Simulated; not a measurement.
## AlAs (F-43m) under biaxial strain in the (001) plane

Wanted: the shifts of the zone-centre modes of AlAs (F-43m) with strain.

Program: an electronic-structure code. Level of theory: DFT LDA, scalar-relativistic, plane waves, PAW; PAW set soft_1. Results are calculated unless marked as measured.

### 1. Starting point

Symmetry: F-43m, No. 216, cubic system. Conventional cell: a = 5.661 Å, b = 5.661 Å, c = 5.661 Å, α = 90.00°, β = 90.00°, γ = 90.00°. Nearest to Al lie 4 As at 2.45 Å. As has 4 Al at 2.45 Å nearest. Farther neighbours are not listed.

Structure file:

```cif
data_structure
_symmetry_space_group_name_H-M 'F-43m'
_symmetry_Int_Tables_number 216
_cell_length_a 5.6608
_cell_length_b 5.6608
_cell_length_c 5.6608
_cell_angle_alpha 90.000
_cell_angle_beta 90.000
_cell_angle_gamma 90.000
_cell_volume 181.40
loop_
_atom_site_label
_atom_site_type_symbol
_atom_site_symmetry_multiplicity
_atom_site_Wyckoff_symbol
_atom_site_fract_x
_atom_site_fract_y
_atom_site_fract_z
_atom_site_occupancy
Al1 Al 4 a 0.00000 0.00000 0.00000 1
As1 As 4 c 0.25000 0.25000 0.25000 1
```

### 2. Relaxation

The cell and atoms are relaxed, since residual forces and stress would shift the frequencies.

Contents of input.yaml:

```yaml
crystal:
  lattice:
    - [0.0, 2.8304, 2.8304]
    - [2.8304, 0.0, 2.8304]
    - [2.8304, 2.8304, 0.0]
  atoms:
    - { symbol: Al, position: [0.0, 0.0, 0.0] }
    - { symbol: As, position: [0.75, 0.75, 0.75] }
kpoints:
  mp_grid: { grid: [8, 8, 8] }
hamiltonian:
  xc: lda
  pseudopotentials: { kind: paw, paw: { folder: soft_1 }, xc_functional: pbe }
scf:
  occupations: { method: gaussian, width: 0.02 }
output:
  forces: true
  stress: true
  eigenvalues: true
relax:
  adjacent_minimum: "off"
  f_tol: 0.005
  max_steps: 80
  cell: { stress_tol: 0.05 }
```

The run is started by

```console
$ dft run input.yaml --threads 4 --pin off --max-ram 10240MiB --backend cpu --events-out ev --progress --plain --runs-dir out
```

Numbers of over 12 decimals in the logs are rounded to 6 here.

What it wrote:

```text
Engine: dft, x86_64-unknown-linux-gnu
Pseudopotentials: kind: paw
Pseudopotential: Al, paw, valence charge 3, recommended cutoff 420 eV (normal), soft_1/Al.paw
Pseudopotential: As, paw, valence charge 15, recommended cutoff 420 eV (normal), soft_1/As.paw
Functional definition: SPW92
  exchange = slater_x
  correlation = pw_c
Crystal: 2 atoms, lattice volume = 45.350 Å³
Basis set: ecut = 420 eV, 893 PW (Γ)
Bands: 13, of which v1, the nominal top of the filled ones, is band 9 counted from 1 (8 counted from 0)
Symmetry: 24 space group operations
Space group: F-43m (ITA 216), of the structure as read, at distance tolerance 3.6e-5 Å
k-points: 29 of 512 (time reversal used)
Non-local potential: Al, projectors of the file, l = 0: 2, l = 1: 2, l = 2: 1
Non-local potential: As, projectors of the file, l = 0: 2, l = 1: 2, l = 2: 3, l = 3: 1
PAW form: soft (Blöchl's): semilocal exchange-correlation on the pseudo side does not see the compensation charge
PAW frozen core: Al, regenerated for the run's functional, and the local potential with it (the file was generated under x = pbe(κ = 0.804, μ = 0.219515), c = pbe(β = 0.066725))
PAW frozen core: As, regenerated for the run's functional, and the local potential with it (the file was generated under x = pbe(κ = 0.804, μ = 0.219515), c = pbe(β = 0.066725))
PAW one-centre angular grid: Al, 110 points (default); XC on 64 Gauss nodes
PAW one-centre angular grid: As, 590 points (default); XC on 64 Gauss nodes
Initial density: superposition of atomic densities (chi_scale 0.1, normalization cell, long waves kept (reshape's long-wave potential 0.00 eV rms))
Initial wavefunctions: pseudopotential atomic-orbital guess
Functional: x = slater, c = lda
SCF iter   1: F=—  HF=-5287.747978 eV  |F-HF|=—  |Δ(HF+E_count)|=         —  Δρ=3.72e-2  dr2=7.57e-1  ethr=3.10e-3  ⟨swp⟩=5.8  Hψ=2323  notcnv=0
preconditioner: auto → none  [insulator: Δε(μ)=1.907 eV  Ē_g=10.126 eV  σ=0.020 eV  W_gap=1.00  n_scr=14 (ndim 8)  ℏωp=15.6 eV  f_vac=0.000  D(μ)=0.00/eV (n_scr^D=0)  ε∞_Penn≈3.4]
SCF iter   2: F=—  HF=-5287.519507 eV  |F-HF|=—  |Δ(HF+E_count)|=   2.28e-1  Δρ=1.57e-2  dr2=8.33e-2  ethr=3.10e-3  ⟨swp⟩=2.1  Hψ=759  notcnv=0
SCF iter   3: F=—  HF=-5287.494717 eV  |F-HF|=—  |Δ(HF+E_count)|=   2.48e-2  Δρ=4.28e-3  dr2=8.68e-3  ethr=4.63e-4  ⟨swp⟩=2.7  Hψ=737  notcnv=0
SCF iter   4: F=—  HF=-5287.491157 eV  |F-HF|=—  |Δ(HF+E_count)|=   3.56e-3  Δρ=8.94e-4  dr2=2.05e-4  ethr=4.82e-5  ⟨swp⟩=2.1  Hψ=751  notcnv=0
SCF iter   5: F=—  HF=-5287.491113 eV  |F-HF|=—  |Δ(HF+E_count)|=   4.33e-5  Δρ=1.74e-4  dr2=5.22e-6  ethr=1.14e-6  ⟨swp⟩=2.5  Hψ=525  notcnv=0
SCF iter   6: F=—  HF=-5287.491113 eV  |F-HF|=—  |Δ(HF+E_count)|=   1.86e-7  Δρ=2.08e-5  dr2=7.00e-8  ethr=5.56e-10  ⟨swp⟩=3.4  Hψ=1506  notcnv=0
SCF iter   7: F=-5287.491113 eV  HF=-5287.491113 eV  |F-HF|=5.02e-10  |Δ(HF+E_count)|=   2.14e-8  Δρ=9.30e-7  dr2=2.89e-10  ethr=3.89e-10  ⟨swp⟩=5.0  Hψ=1736  notcnv=0
SCF 1 converged in 7 iterations: F = -5287.491113 eV  dr2 = 2.89e-10
  greatest PAW one-centre occupation: 0.999 electrons in one spin orbital (limit 2), on the As atom at site 1 (counted from 0), in its partial waves of l = 2
relax step   1: F+E_penalty+E_count = -5287.49111308 eV  Δ(F+E_penalty+E_count) = +0.000e0 eV  max|allowed force component| = 8.558e-17 eV/Å  Δτ_max = 0.0000 Å  P = -1.235 GPa  Ω = 45.350 Å³  (7 SCF iters, dr2 threshold 1.00e-7 eV, accepted)
Crystal: 2 atoms, lattice volume = 44.688 Å³
Initial density: handed on by an earlier stage of this run
Initial wavefunctions: those handed on with the density
iter 1 solved again at ethr=2.16e-6 eV; its pass at ethr=3.10e-3 eV (dr2=3.89e-4 eV) is discarded
SCF iter   1: F=—  HF=-5287.494263 eV  |F-HF|=—  |Δ(HF+E_count)|=         —  Δρ=7.22e-4  dr2=3.60e-4  ethr=2.16e-6  ⟨swp⟩=2.0  Hψ=2613  notcnv=0
preconditioner: auto → none  [insulator: Δε(μ)=1.339 eV  Ē_g=9.945 eV  σ=0.020 eV  W_gap=1.00  n_scr=14 (ndim 8)  ℏωp=15.7 eV  f_vac=0.001  D(μ)=0.00/eV (n_scr^D=0)  ε∞_Penn≈3.5]
SCF iter   2: F=—  HF=-5287.494135 eV  |F-HF|=—  |Δ(HF+E_count)|=   1.28e-4  Δρ=2.80e-4  dr2=3.77e-5  ethr=2.00e-6  ⟨swp⟩=2.2  Hψ=466  notcnv=0
SCF iter   3: F=—  HF=-5287.494120 eV  |F-HF|=—  |Δ(HF+E_count)|=   1.49e-5  Δρ=6.77e-5  dr2=3.29e-6  ethr=2.10e-7  ⟨swp⟩=2.4  Hψ=633  notcnv=0
SCF iter   4: F=-5287.494118 eV  HF=-5287.494118 eV  |F-HF|=3.56e-8  |Δ(HF+E_count)|=   1.78e-6  Δρ=2.07e-5  dr2=1.17e-7  ethr=1.11e-9  ⟨swp⟩=3.3  Hψ=1631  notcnv=0
SCF 2 converged in 4 iterations: F = -5287.494118 eV  dr2 = 1.17e-7
relax step   2: F+E_penalty+E_count = -5287.49411789 eV  Δ(F+E_penalty+E_count) = -3.005e-3 eV  max|allowed force component| = 6.115e-17 eV/Å  Δτ_max = 0.0000 Å  P = -0.166 GPa  Ω = 44.688 Å³  energy of the carried Pulay correction = +8.259e-5 eV  (4 SCF iters, dr2 threshold 2.00e-7 eV, accepted)
Crystal: 2 atoms, lattice volume = 44.587 Å³
iter 1 solved again at ethr=5.23e-8 eV; its pass at ethr=3.10e-3 eV (dr2=9.42e-6 eV) is discarded
SCF iter   1: F=—  HF=-5287.494185 eV  |F-HF|=—  |Δ(HF+E_count)|=         —  Δρ=1.16e-4  dr2=8.81e-6  ethr=5.23e-8  ⟨swp⟩=2.1  Hψ=2532  notcnv=0
preconditioner: auto → none  [insulator: Δε(μ)=1.325 eV  Ē_g=9.953 eV  σ=0.020 eV  W_gap=1.00  n_scr=14 (ndim 8)  ℏωp=15.7 eV  f_vac=0.001  D(μ)=0.00/eV (n_scr^D=0)  ε∞_Penn≈3.5]
SCF iter   2: F=—  HF=-5287.494182 eV  |F-HF|=—  |Δ(HF+E_count)|=   3.00e-6  Δρ=4.91e-5  dr2=1.06e-6  ethr=4.90e-8  ⟨swp⟩=2.5  Hψ=478  notcnv=0
SCF iter   3: F=—  HF=-5287.494182 eV  |F-HF|=—  |Δ(HF+E_count)|=   3.78e-7  Δρ=1.20e-5  dr2=1.03e-7  ethr=5.90e-9  ⟨swp⟩=2.3  Hψ=625  notcnv=0
SCF iter   4: F=-5287.494182 eV  HF=-5287.494182 eV  |F-HF|=5.57e-10  |Δ(HF+E_count)|=   5.57e-8  Δρ=3.53e-6  dr2=3.12e-9  ethr=3.82e-10  ⟨swp⟩=4.0  Hψ=1197  notcnv=0
SCF 3 converged in 4 iterations: F = -5287.494182 eV  dr2 = 3.12e-9
relax step   3: F+E_penalty+E_count = -5287.49418157 eV  Δ(F+E_penalty+E_count) = -6.368e-5 eV  max|allowed force component| = 5.161e-17 eV/Å  Δτ_max = 0.0000 Å  P = +0.005 GPa  Ω = 44.587 Å³  energy of the carried Pulay correction = +9.530e-5 eV  (4 SCF iters, dr2 threshold 6.88e-8 eV, accepted)
Initial wavefunctions: pseudopotential atomic-orbital guess (no wavefunctions were taken with the density)
iter 1 solved again at ethr=1.41e-7 eV; its pass at ethr=3.10e-3 eV (dr2=2.54e-5 eV) is discarded
SCF iter   1: F=—  HF=-5287.494093 eV  |F-HF|=—  |Δ(HF+E_count)|=         —  Δρ=1.09e-5  dr2=1.50e-8  ethr=1.41e-7  ⟨swp⟩=2.9  Hψ=3340  notcnv=0
preconditioner: auto → none  [insulator: Δε(μ)=1.324 eV  Ē_g=9.952 eV  σ=0.020 eV  W_gap=1.00  n_scr=14 (ndim 8)  ℏωp=15.7 eV  f_vac=0.001  D(μ)=0.00/eV (n_scr^D=0)  ε∞_Penn≈3.5]
SCF iter   2: F=—  HF=-5287.494093 eV  |F-HF|=—  |Δ(HF+E_count)|=   2.81e-7  Δρ=5.80e-6  dr2=5.09e-9  ethr=8.31e-11  ⟨swp⟩=2.2  Hψ=633  notcnv=0
SCF iter   3: F=—  HF=-5287.494093 eV  |F-HF|=—  |Δ(HF+E_count)|=   1.42e-9  Δρ=1.49e-6  dr2=5.74e-10  ethr=2.83e-11  ⟨swp⟩=2.0  Hψ=492  notcnv=0
SCF iter   4: F=-5287.494093 eV  HF=-5287.494093 eV  |F-HF|=1.64e-11  |Δ(HF+E_count)|=  1.02e-10  Δρ=3.94e-7  dr2=1.43e-11  ethr=1.00e-12  ⟨swp⟩=4.2  Hψ=1775  notcnv=0
SCF 4 converged in 4 iterations: F = -5287.494093 eV  dr2 = 1.43e-11
relax step   4: F+E_penalty+E_count = -5287.49409272 eV  Δ(F+E_penalty+E_count) = +8.886e-5 eV  max|allowed force component| = 4.265e-17 eV/Å  Δτ_max = 0.0000 Å  P = +0.002 GPa  Ω = 44.587 Å³  stress off target by 1.91e-3 GPa  SCF on the basis re-selected at this cell (its energy is not comparable with the rows above)  (4 SCF iters)
basis re-selected at this cell: Δ(F+E_penalty+E_count) = +8.886e-5 eV, ΔP = -0.003 GPa vs the last step (what re-selecting the basis moved, of the pressure what is left beyond the Pulay correction that the steps carried, after the strain that the cell walked since its last selection, with what the two solves' SCF thresholds leave and, on support functions, any second-order correction that the steps lacked; it is no m [...]
SCF converged after 4 iterations
Free energy (F): -5287.494093 eV
Harris-Foulkes:  -5287.494093 eV  (|F-HF|=1.64e-11)
Internal energy: -5287.494093 eV  (E = F + TS)
E sigma→0 (E₀):  -5287.494093 eV
Fermi energy:    6.707099 eV
--- Per-component energies (eV) ---
  E_band       = -274.265823
  E_kinetic    = 121.813556
  E_local      = -2373.729183  (includes V_loc(G=0)·N_el)
  E_nonlocal   = -378.880893
  E_hartree    = 1291.380282
  E_xc         = -107.992280
  E_vxc        = -103.983246  (∫ρ·V_xc dr)
  E_paw        = -2377.620210  (= ΣΔE_a)
  E_vpaw       = -122.246685  (= ΣTr[D̂ρ^β])
  E_aug_tail   = -0.000017  (compensation charges beyond the density's cutoff)
  E_ewald      = -1464.596294
  E_core_change = 2.130946  (= ΣΔE_core)
  E_smearing   = -0.000000  (= −TS)
  E_closure    = 0.000000  (closes the sum)
  Σ components = -5287.494093   (vs F -5287.494093, Δ=0.00e0)
--- Forces (eV/Å), atoms counted from 1 ---
  atom   1  Al    -0.00000000     0.00000000     0.00000000
  atom   2  As     0.00000000    -0.00000000     0.00000000
  max |Σ_I F_I| component: 8.12e-17 eV/Å
--- Stress (GPa, compression-positive) ---
        0.001912      -0.000000      -0.000000
       -0.000000       0.001912      -0.000000
        0.000000      -0.000000       0.001912
  P = ⅓ Tr σ = 0.0019 GPa (0.019 kbar)
--- Band table (eV; the first three rows and the last of 29) ---
  k-point 0: bands = [... 5 lower, -5.9580, 6.0452, 6.0452, 6.0452, 8.0291, 10.3419, 10.3419, 10.3419]
  k-point 1: bands = [... 5 lower, -5.8029, 4.5865, 5.8826, 5.8826, 8.7979, 10.6260, 10.6260, 10.7304]
  k-point 2: bands = [... 5 lower, -5.3724, 2.6026, 5.5623, 5.5623, 8.6131, 10.9623, 10.9623, 12.4703]
  k-point 28: bands = [... 5 lower, -3.9273, 0.9120, 2.7924, 3.1611, 10.3065, 11.7059, 11.7313, 12.0531]
--- Relaxed structure (3 steps of the walk, 3 accepted, 1 SCFs on fresh bases) ---
  F+E_penalty+E_count = -5287.49409272 eV   max|allowed force component| = 4.265e-17 eV/Å   (the final SCF, on the basis selected at the relaxed cell)
  cell:  # Å, volume = 44.5866 Å³
    - [0, 2.814437, 2.814437]
    - [2.814437, 0, 2.814437]
    - [2.814437, 2.814437, 0]
  atoms:
    - { symbol: Al, position: [0, 0, 0] }
    - { symbol: As, position: [0.750000, 0.750000, 0.750000] }
```

Elapsed: 5.7 s, on 4 threads of Intel Xeon at 2.50GHz (Skylake/Cascade Lake), shared host; peak memory 0.36 GiB.

The steps of the relaxation:

| step | energy less that of the first step (eV) | largest force component (eV/Å) | pressure (GPa) | volume (Å³) |
| --- | --- | --- | --- | --- |
| 1 | 0.0000 | 0.0000 | -1.23 | 45.35 |
| 2 | -0.0030 | 0.0000 | -0.17 | 44.69 |
| 3 | -0.0031 | 0.0000 | 0.00 | 44.59 |
| 4* | -0.0030 | 0.0000 | 0.00 | 44.59 |

Relaxation steps marked * repeat the geometry before them on a plane-wave basis chosen anew for their cell, so energy and pressure can jump there.

The run keeps the 24 symmetry operations that it works with, so distortions that break them were not tested.

| conventional cell, symmetrised | before | after | change |
| --- | --- | --- | --- |
| a (Å) | 5.661 | 5.629 | -0.6 % |
| b (Å) | 5.661 | 5.629 | -0.6 % |
| c (Å) | 5.661 | 5.629 | -0.6 % |
| volume (Å³/atom) | 22.67 | 22.29 | -1.7 % |

The relaxed structure:

```
Al As
1.0
     0.00000    2.81444    2.81444
     2.81444    0.00000    2.81444
     2.81444    2.81444    0.00000
Al As
1 1
Direct
  0.00000 0.00000 0.00000
  0.75000 0.75000 0.75000
```

This step gave:

* pressure: 0.001912 GPa
* gap on the k-mesh: 1.324 eV
* volume per atom: 22.29 Å³

In this step the volume went from 22.67 to 22.29 Å³/atom.

### 3. Tight relaxation

A first tight relaxation and response on 8×8×8 k points, not shown, drew a warning on the mesh, so the tight relaxation is repeated on 12×12×12 points.

input.yaml, the sections that differ from step 2:

```yaml
crystal:
  lattice:
    - [0.0, 2.8144367136, 2.8144367136]
    - [2.8144367136, 0.0, 2.8144367136]
    - [2.8144367136, 2.8144367136, 0.0]
  atoms:
    - { symbol: Al, position: [0.0, 0.0, 0.0] }
    - { symbol: As, position: [0.75, 0.75, 0.75] }
kpoints:
  mp_grid: { grid: [12, 12, 12] }
scf:
  occupations: { method: fixed }
relax:
  adjacent_minimum: "off"
  f_tol: 0.001
  max_steps: 60
  cell: { stress_tol: 0.01 }
# hamiltonian, output: as in step 2
```

What it wrote:

```text
[...]
Crystal: 2 atoms, lattice volume = 44.587 Å³
Basis set: ecut = 420 eV, 893 PW (Γ)
Bands: 13, of which v1, the nominal top of the filled ones, is band 9 counted from 1 (8 counted from 0)
Symmetry: 24 space group operations
[...]
k-points: 72 of 1728 (time reversal used)
[...]
k-point 71: bands = [... 5 lower, -3.9289, 0.9115, 2.7916, 3.1605, 10.3060, 11.7052, 11.7311, 12.0528]
--- Relaxed structure (1 steps of the walk, 1 accepted, 1 SCFs on fresh bases) ---
[...]
cell:  # Å, volume = 44.5866 Å³
    - [0.0, 2.8144367136, 2.8144367136]
    - [2.8144367136, 0.0, 2.8144367136]
    - [2.8144367136, 2.8144367136, 0.0]
  atoms:
    - { symbol: Al, position: [0.0, 0.0, 0.0] }
    - { symbol: As, position: [0.750000, 0.750000, 0.750000] }
[key lines of the parts left out:]
SCF converged after 5 iterations
Free energy (F): -5287.495888 eV
Fermi energy:    6.043989 eV
P = ⅓ Tr σ = 0.0041 GPa (0.041 kbar)
```

The job ended after 6.4 s (4 threads; peak memory 0.39 GiB; 21 s of CPU time).

Little changed from the start: no atom moved by 0.005 Å and no cell edge by 0.1 %.

This step gave:

| Item | Value |
| --- | --- |
| pressure | 0.004054 GPa |
| gap on the k-mesh | 1.325 eV |

The forces vanish by symmetry and the pressure is 0.004 GPa, within the tolerances set. The cell now holds 22.29 Å³/atom.

(Part 1 of 3 ends here.)

[Logs are printed without paths, hosts, clocks, repeated set-up lines and the standing remarks that a program may print on its own settings, such as how far it seeks lower states.]

[Hosts, paths, dates, database ids (printed as entryN), source tags and the programs' standing remarks are cut or masked in the printed files.]
